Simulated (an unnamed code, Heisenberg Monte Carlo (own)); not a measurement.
# From J_ij to an ordering temperature, by hand: MnF2

The couplings of MnF2 come from one DFT run. What ordering temperature do they give in mean field, and can the program's values be reproduced by hand?

Program: the unnamed code. Level of theory: PBE with U = 4 eV on Mn d; plane-wave spin-polarised DFT, collinear, default PAW files, exchange couplings from one run's states. Results are calculated unless marked as measured.

The experiments to compare with:

For MnF2, rutile (literature value), “Elastic and magnetic effects on the infrared phonon spectra of MnF2” (2009, arxiv:0910.3137) quotes earlier work: ordering temperature (Neel temperature) 68 K [literature value cited in the introduction].

In doubt: warnings of the run leave room for a lower electronic state (unnamed code), so energies may not be the lowest and differences between runs may mislead.

## (1) The structure

It takes space group P4_2/mnm (No. 136, tetragonal). Conventional cell: a = 4.874 Å, b = 4.874 Å, c = 3.311 Å, α = 90.00°, β = 90.00°, γ = 90.00°. Nearest to Mn lie 6 F at 2.10 to 2.13 Å. Nearest to F lie 3 Mn at 2.10 to 2.13 Å. Farther neighbours and most contacts between anions are not listed.

Structure file:

```cif
data_structure
_symmetry_space_group_name_H-M 'P 1'
_symmetry_Int_Tables_number 1
_cell_length_a 4.8738
_cell_length_b 4.8738
_cell_length_c 3.3107
_cell_angle_alpha 90.000
_cell_angle_beta 90.000
_cell_angle_gamma 90.000
_cell_volume 78.64
loop_
_atom_site_label
_atom_site_type_symbol
_atom_site_fract_x
_atom_site_fract_y
_atom_site_fract_z
_atom_site_occupancy
Mn1 Mn 0.00000 0.00000 0.00000 1
Mn2 Mn 0.50000 0.50000 0.50000 1
F3 F 0.30530 0.30530 0.00000 1
F4 F 0.19470 0.80530 0.50000 1
F5 F 0.69470 0.69470 0.00000 1
F6 F 0.80530 0.19470 0.50000 1
```

## (2) The couplings

Input file input.yaml:

```yaml
crystal:
  lattice:
    - [4.8738, 0.0, 0.0]
    - [0.0, 4.8738, 0.0]
    - [0.0, 0.0, 3.3107]
  atoms:
    - { symbol: Mn, position: [0.0, 0.0, 0.0], spin: 4.2 }
    - { symbol: Mn, position: [0.5, 0.5, 0.5], spin: -4.2 }
    - { symbol: F, position: [0.3053, 0.3053, 0.0] }
    - { symbol: F, position: [0.1947, 0.8053, 0.5] }
    - { symbol: F, position: [0.6947, 0.6947, 0.0] }
    - { symbol: F, position: [0.8053, 0.1947, 0.5] }
magnetization:
  spin_polarized: true
kpoints:
  mp_grid: { grid: [6, 6, 10] }
  band_path:
    path:
      - [0.0, 0.0, 0.0]
      - [0.5, 0.5, 0.0]
      - [0.5, 0.5, 0.0]
      - [0.5, -0.5, 0.0]
      - [0.0, 0.0, 0.0]
      - [0.0, 0.0, 0.5]
      - [0.5, -0.5, 0.5]
    npoints: 11
hamiltonian:
  xc: pbe
  hubbard:
    sites: [{ species: Mn, l: d, u_eff: 4.0, starting_ns: occupation_matrices }]
scf:
  occupations: { method: fermi_dirac, width: 0.02 }
  lower_state_search: "off"
output:
  write_bands: true
  eigenstates:
    nscf_kmesh: { grid: [6, 6, 10] }
    top_band: c43
    exchange_couplings: { magnetic: [{ species: Mn }] }
checkpoint:
  read: ground.run
```

Run with:

```console
$ dft run input.yaml --threads 4 --pin off --max-ram 8192MiB --backend cpu --events-out ev --progress --plain --runs-dir out
```

Numbers of over 12 decimals in the logs are rounded to 6 here.

Log:

```text
[...]
k-point 0 ↑: bands = [... 25 lower, 3.2379, 3.6497, 4.7839, 5.2466, 8.9344, 10.9576, 11.4601, 11.4707, ... 7 higher]
  k-point 1 ↑: bands = [... 25 lower, 3.3707, 3.6257, 4.7776, 5.1391, 9.2028, 11.0158, 11.4396, 11.4478, ... 7 higher]
  k-point 2 ↑: bands = [... 25 lower, 3.5777, 3.5962, 4.7648, 4.8998, 9.9148, 11.1615, 11.3853, 11.3937, ... 7 higher]
  k-point 77 ↓: bands = [... 25 lower, 3.4078, 3.7293, 4.4831, 5.0477, 11.2338, 11.2547, 11.4817, 11.7945, ... 7 higher]
Occupation matrices written to <dir>
[key lines of the parts left out:]
SCF converged after 13 iterations
Magnetization: 0.0000 μB (29.0000 up, 29.0000 down)
Free energy (F): -11033.089627 eV
Fermi energy:    7.137735 eV
```

Elapsed: 2 min, on 4 threads of Intel Xeon 6975P-C (Granite Rapids), shared host; peak memory 1.4 GiB.

This run about the antiferromagnetic state, at constrained moments, gave the couplings below. The convention is E = −Σ J_ij e_i·e_j over ordered pairs of unit vectors, so every pair counts twice and J > 0 favours parallel moments. The Mn atoms that carry the moments see the same couplings, so one of them stands for all; s is +1 for neighbours whose moment is parallel in this state and −1 for opposed ones.

```csv
distance (Å),neighbours z,s,J (meV)
3.31,2,+1,0.58
3.82,8,-1,-1.86
```

Shells beyond 3.82 Å are left out: from this cut on the running sum stays, over the next shells, within 2.5 % of the sum out to 11.5 Å, so closeness to the program's value is partly built in; the exercise shows the formula.

## (3) The molecular field

Replace the neighbours of one spin by their thermal mean, ⟨e_j⟩ = s_j m ẑ. Since each pair enters the energy twice, the spin feels E = −h e_z with h = 2 J₀ m and J₀ = Σ z s J. A classical unit vector in this field has m = L(h/k_BT), and the Langevin function starts as L(x) ≈ x/3. A solution with m ≠ 0 first appears where 2 J₀/(3 k_BT) = 1.

| distance (Å) | z × s × J | term (meV) | running J₀ (meV) | 2 J₀/3k_B (K) |
| --- | --- | --- | --- | --- |
| 3.31 | 2 × (+1) × (0.58) | 1.16 | 1.16 | 8.97 |
| 3.82 | 8 × (-1) × (-1.86) | 14.9 | 16.0 | 124 |

With k_B = 0.08617 meV/K: T = 2 × 16.04 / (3 × 0.08617) = 124 K. The program, summing all shells, gives 123 K.

## (4) A check against total energies

The energy of a collinear order is −Σ z s J a spin, with the signs s of that order. Summed by program over every pair out to 11.5 Å, against the free energies of self-consistent runs at a smearing of 0.02 eV (meV a magnetic atom, above «antiferro +−»; q in fractions of the reciprocal vectors of the smallest cell):

| typed order | from the couplings | self-consistent | largest moment (μB) |
| --- | --- | --- | --- |
| antiferro q=(0,1/2,1/2) +−+− | 17.0 | 9.14 | 4.23 |
| antiferro q=(0,0,1/2) +−+− | 17.0 | 9.14 | 4.23 |
| antiferro q=(1/2,1/2,1/2) +−+− | 17.3 | 9.37 | 4.23 |
| antiferro q=(0,1/2,0) +−+− | 14.7 | 9.66 | 4.23 |
| ferro ++ | 29.7 | 20.1 | 4.24 |

## (5) What came out

```yaml
j0_from_the_table: 16.0 meV
mean_field_temperature_by_hand: 124 K
mean_field_temperature_of_the_program: 123 K
```

In words: The table gives J₀ = 16.0 meV and a mean-field temperature of 124 K, 1.2 % from the program's value. Summed by distance, the neighbours at 3.82 Å support the order most, with 14.9 meV. The couplings miss the energies of the other orders by up to 86 %; leaving out the last 1 Å of pairs moves the sums by under 0.01 meV. Fluctuations lower the estimate: 88.3 K by Tyablikov, 91.2 K by Monte Carlo (own code), smoothed heat-capacity peak and 101 K by its susceptibility peak, against 123 K in mean field. Possible causes of the miss against experiment: the U used is a customary value.

What this leaves open: The temperatures are classical; the common factor (S+1)/S = 1.4 would raise each of them and widen every miss. On simple test lattices, Monte Carlo cells of this size put the heat-capacity peak about 5 % under the transition. This exercise is set only for crystals whose listed pairs give the program's mean-field value within 4 %, so that agreement is no test of the method. Temperatures are for classical spins of fixed length. The cell is a database entry; whether it is the phase that this substance takes at low temperature was not checked, so the results belong to this structure alone. The program's own search for lower states was off in the run that this rests on.

Comparison with the measured values:

| quantity | measured | mean field, by hand | Tyablikov | Monte Carlo (own code), smoothed heat-capacity peak | its susceptibility peak |
| --- | --- | --- | --- | --- | --- |
| ordering temperature (K) | 68 | 124 (+82.5 %) | 88 (+29.8 %) | 91 (+34.1 %) | 101 (+48.2 %) |

Measured values from arxiv:0910.3137 (2009).

**Verdict.** For the ordering temperature, of the levels listed nearest comes Tyablikov (+29.8 %, fair agreement) and farthest mean field, by hand (+82.5 %, a clear miss). No cell relaxation is part of this session.

[Logs and program files are shortened in this print: banners, set-up blocks, solver, clock and traceback lines can be left out without a mark of their own.]

[Logs are printed without paths, hosts, clocks, repeated set-up lines and the standing remarks that a program may print on its own settings, such as how far it seeks lower states.]

[Hosts, paths, dates, database ids (printed as entryN), source tags and the programs' standing remarks are cut or masked in the printed files.]

[Where a cell is said to come from a database of computed structures, the database is the Materials Project.]
